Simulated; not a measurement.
# BP (F-43m): modes against biaxial strain in the (001) plane, part 2 of 2

Wanted: the shifts of the zone-centre modes of BP (F-43m) with strain.

DFT LDA, scalar-relativistic, plane waves, PAW; PAW set soft_1.

So far, highest optical mode at the zone centre (no LO-TO term) (cm⁻¹): step 4 (modes at rest) 821; step 6 (strain 4 %) 775.

### 7. Relaxation of a member: biaxial strain of -4 % in the (001) plane (continued)

Step by step:

| step | energy less that of the first step (eV) | largest force component (eV/Å) | pressure (GPa) | volume (Å³) |
| --- | --- | --- | --- | --- |
| 1 | 0.0000 | 0.0000 | 13.40 | 21.16 |
| 2 | -0.0005 | 0.0000 | 12.63 | 21.23 |
| 3 | -0.0006 | 0.0000 | 12.36 | 21.26 |
| 4* | -0.0006 | 0.0000 | 12.36 | 21.26 |
| 5 | -0.0006 | 0.0000 | 12.35 | 21.26 |
| 6* | -0.0006 | 0.0000 | 12.35 | 21.26 |

Relaxation steps marked * repeat the geometry before them on a plane-wave basis chosen anew for their cell, so energy and pressure can jump there.

Forces are held to the 8 operations that the run works with; a distortion that breaks them can't arise in this run.

| conventional cell, symmetrised | before | after | change |
| --- | --- | --- | --- |
| a (Å) | 3.048 | 3.048 | +0.0 % |
| b (Å) | 3.048 | 3.048 | +0.0 % |
| c (Å) | 4.554 | 4.575 | +0.5 % |
| volume (Å³/atom) | 10.58 | 10.63 | +0.5 % |

The relaxed structure:

```xyz
2
Lattice="0.0000 2.1555 2.2875 2.1555 0.0000 2.2875 2.1555 2.1555 0.0000" Properties=species:S:1:pos:R:3 pbc="T T T"
B     0.0000    0.0000    0.0000
P     3.2332    3.2332    3.4313
```

Numbers from this step:

| Quantity | Value |
| --- | --- |
| pressure | 12.35 GPa |
| gap on the k-mesh | 0.5985 eV |
| volume per atom | 10.63 Å³ |

The forces vanish by symmetry.

### 8. Modes of this member: biaxial strain of -4 % in the (001) plane

The zone-centre modes follow for biaxial strain of -4 % in the (001) plane, with the response to a field.

Input file input.yaml:

```yaml
crystal:
  lattice:
    - [0.0, 2.1554795712, 2.2875457101]
    - [2.1554795712, 0.0, 2.2875457101]
    - [2.1554795712, 2.1554795712, 0.0]
  atoms:
    - { symbol: B, position: [0.0, 0.0, 0.0] }
    - { symbol: P, position: [0.75, 0.75, 0.75] }
kpoints:
  mp_grid: { grid: [12, 12, 12] }
hamiltonian:
  xc: lda
  pseudopotentials: { kind: paw, paw: { folder: soft_1 }, xc_functional: pbe }
scf:
  occupations: { method: fixed }
output:
  eigenvalues: true
phonons:
  method: dfpt
  dielectric: true
  rigid_motions: translations
```

Run with:

```bash
dft run input.yaml --threads 4 --pin off --max-ram 10240MiB --backend cpu --events-out ev --progress --plain --runs-dir out
```

Elapsed: 53 s, on 4 threads of Arm Neoverse N1, shared host; peak memory 0.91 GiB; 3.3 min of CPU time.

Numbers from this step:

```yaml
sum_rule_residual_before_enforcement: 2.81e-4 eV/Å²
miss_of_the_charge_sum_rule: 8.26e-5 e
estimated_error_of_the_dielectric_tensor: 0.02679
estimated_error_of_the_born_charges: 0.005658 e
highest_optical_mode_at_the_zone_centre_no_lo_to_term: 872.9 cm⁻¹
lowest_optical_zone_centre_mode: 868.9 cm⁻¹
mean_high_frequency_dielectric_constant: 9.253
largest_born_charge_third_of_the_trace: -0.84 e
mean_static_dielectric_constant: 9.522
top_of_the_zone_centre_spectrum_with_the_field: 883.9 cm⁻¹
```

Without the LO-TO term. Patterns of degenerate modes are one choice out of their space. The modes at Γ (shares of kinetic energy by element, %):

| mode | frequency (cm⁻¹) | symmetry | B % | P % |
| --- | --- | --- | --- | --- |
| 1 | 0.0 | acoustic | 26 | 74 |
| 2 | 0.0 | acoustic | 26 | 74 |
| 3 | 0.0 | acoustic | 26 | 74 |
| 4 | 868.9 | E | 74 | 26 |
| 5 | 868.9 | E | 74 | 26 |
| 6 | 872.9 | B2 | 74 | 26 |

Transverse modes. Lines of the infrared spectrum (strongest = 100):

| position (cm⁻¹) | label | relative intensity |
| --- | --- | --- |
| 869 | E | 100 |
| 873 | B2 | 45 |

Without the LO-TO term the lowest optical mode is real, 869 cm⁻¹, and the highest lies at 872.9 cm⁻¹.

For the highest optical mode at the zone centre (no LO-TO term), step 4 gave 821 cm⁻¹; this run, with strain -4 %, gives 873 cm⁻¹ (+6 %).

### 9. The series together

The members are set side by side, also those not shown above.

Stress is positive in compression; energies are extrapolated to zero smearing, and E0 is that at rest; the axis is the normal of the plane; the edges not held and the atoms are relaxed in each cell. State of the crystal along the series:

| strain (%) | in-plane stress (GPa) | free strain along [001] (%) | E - E0 (meV/atom) | gap on mesh (eV) | ε∞ along the axis | ε∞ across the axis, mean | ε0 along the axis | ε0 across the axis, mean | largest Born charge in size, a third of the trace (e) | top mode with the field, highest of q along x, y and z (cm⁻¹) |
| --- | --- | --- | --- | --- | --- | --- | --- | --- | --- | --- |
| -4 | 18.53 | 1.882 | 49.29 | 0.5985 | 9.853 | 8.953 | 10.1 | 9.232 | 0.84 | 883.9 |
| -3 | 13.42 | 1.411 | 27.19 | 0.7388 | 9.667 | 8.993 | 9.893 | 9.241 | 0.7897 | 869.4 |
| -2 | 8.641 | 0.9406 | 11.85 | 0.8762 | 9.493 | 9.045 | 9.698 | 9.264 | 0.7397 | 856 |
| -1 | 4.173 | 0.4705 | 2.908 | 1.011 | 9.332 | 9.109 | 9.517 | 9.3 | 0.69 | 842.3 |
| 0 | 6.44e-5 | 0 | 0 | 1.144 | 9.184 | 9.184 | 9.349 | 9.349 | 0.6403 | 828.2 |
| 1 | -3.894 | -0.4693 | 2.799 | 0.9423 | 9.048 | 9.27 | 9.195 | 9.411 | 0.5905 | 815.4 |
| 2 | -7.519 | -0.9424 | 10.95 | 0.7463 | 8.924 | 9.368 | 9.055 | 9.485 | 0.5404 | 803.1 |
| 3 | -10.89 | -1.418 | 24.16 | 0.5566 | 8.812 | 9.478 | 8.927 | 9.573 | 0.49 | 791.1 |
| 4 | -14.03 | -1.896 | 42.1 | 0.3729 | 8.712 | 9.6 | 8.813 | 9.675 | 0.4391 | 779.7 |

Without the LO-TO term; optical modes are counted from below at rest and tracked from member to member by their patterns, and modes that stay within 0.3 cm⁻¹ of each other stand once; labels, where given, are those at rest; the edges not held and the atoms are relaxed in each cell. Optical modes along the series:

| strain (%) | optical mode 1 T2, doublet (cm⁻¹) | optical mode 2 T2, singlet (cm⁻¹) |
| --- | --- | --- |
| -4 | 868.9 | 872.9 |
| -3 | 857.6 | 859.3 |
| -2 | 845.8 | 846.1 |
| -1 | 833.6 | 833.3 |
| 0 | 820.9 | 820.9 |
| 1 | 807.8 | 808.9 |
| 2 | 794.3 | 797.2 |
| 3 | 780.5 | 786 |
| 4 | 766.2 | 775.2 |

Value and slope at zero strain of a cubic (a lower polynomial where under five rows exist) through the rows within 2 % of rest. Slopes at rest:

| mode | frequency (cm⁻¹) | shift per percent of strain (cm⁻¹) | shift per GPa of compressive stress (cm⁻¹) |
| --- | --- | --- | --- |
| optical mode 1 T2, doublet | 820.9 | -12.9 | 3.2 |
| optical mode 2 T2, singlet | 820.9 | -12.23 | 3.03 |

### 10. Summary of results

| Property | Result |
| --- | --- |
| members | 9 |
| highest optical mode at the zone centre (no LO-TO term), at rest | 820.9 cm⁻¹ |
| biaxial modulus in the (001) plane | 403 GPa |
| optical mode 1 T2, doublet, shift per percent | -12.90 cm⁻¹ |
| optical mode 2 T2, singlet, shift per percent | -12.23 cm⁻¹ |

In words: The stress changes by 4.03 GPa for each percent, a biaxial modulus of 403 GPa in the (001) plane. For each percent the free edge responds with -0.47 %. The strain lowers the symmetry: the level at 820.9 cm⁻¹ splits, into 868.9 and 872.9 cm⁻¹ at -4 %. The fastest shift in the table of slopes is -12.9 cm⁻¹ for each percent (optical mode 1 T2, doublet), or 3.2 cm⁻¹ for each GPa of compressive stress. For small strain, the measured shift of a line that Raman or infrared light can see, divided by its slope, estimates the stress, if the state of stress is of this kind. For infrared-active modes these slopes hold for the transverse lines; longitudinal ones carry the field and shift otherwise. These are harmonic frequencies at zero temperature: anharmonic shifts, linewidths and thermal expansion are left out. The PAW files were made for PBE; the program adapts parts of them to the functional of the run, but their partial waves stay those of PBE, an approximation that was not tested in this session. Only the zone centre was solved, so an instability at another wavevector cannot show here.

[Logs are printed without paths, hosts, clocks, repeated set-up lines and the standing remarks that a program may print on its own settings, such as how far it seeks lower states.]

[Hosts, paths, dates, database ids (printed as entryN), source tags and the programs' standing remarks are cut or masked in the printed files.]
